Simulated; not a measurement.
Records of electronic-structure calculations.

**ThSiO4 (I4_1/amd) (192 atoms): cheaper and dearer calculations compared**

The cell holds 192 atoms: 32 Th, 32 Si and 128 O. Cell: a = 14.296 Å, b = 14.296 Å, c = 12.618 Å, α = 90.0°, β = 90.0°, γ = 90.0°. It derives from ThSiO4 (I4_1/amd), repeated 2×2×2. ThSiO4, space group I4_1/amd, structure from the Crystallography Open Database, 2 x 2 x 2 conventional cells; every coordinate displaced by a Gaussian of 0.02 A.

- method: Kohn-Sham DFT, PBE, PAW (set soft_2), plane waves (and 5 further levels or steps)
- program: unnamed code
- settings of one run: cutoff 420 eV, 1×1×1 k-mesh, Fermi-Dirac occupations, smearing width 0.05 eV, threads 6, repeats 1×1×1, PAW set soft 2
- cost: 11 runs, 8.4 min in all on 1 × NVIDIA H100 80GB HBM3 with 6 threads of AMD EPYC 7R13 (Zen 3), shared host (the runs of this entry)
- notes: One k-point samples the zone, so gaps and level spacings can miss the band edges. At 192 atoms the fastest of the runs at a preset level, support functions low, takes roughly 2.5 times the time of plane waves (whose run also made extra analyses, so the like-for-like ratio is larger), in 12 SCF cycles against 9. The highest filled and lowest empty levels differ by 3.74 eV (at Γ alone); a semilocal functional tends to put such gaps too low. Only the Γ point is sampled in the main run, in a cell whose shortest periodic width is 13 Å. No spin–orbit coupling is included, so levels derived from the heavy atoms are approximate.
- free energy per atom: -2691.1936 eV/atom
- density: 6.679 g/cm³
- pressure: 19.9 GPa
- r.m.s. force component: 4.01 eV/Å
- spacing of highest filled and lowest empty level: 3.737 eV
- wall time of the 11 DFT runs: 8.4 min

Tightening the reference moves its forces by 0.037 % with a cutoff of 500 eV and 0.053 % with the k-mesh 2×2×2, within the tolerance. Of the other numerical variants, support functions low (0.035 %), support functions high (0.039 %) and cutoff 350 eV (0.17 %) stay within 1 % of the reference. Among the changes of functional, dispersion, potentials or spin set against this reference, functional B3LYP moves the forces most, by 189 meV/Å r.m.s. (4.7 %).

[Hosts, paths, dates, database ids (printed as entryN), source tags and the programs' standing remarks are cut or masked in the printed files.]
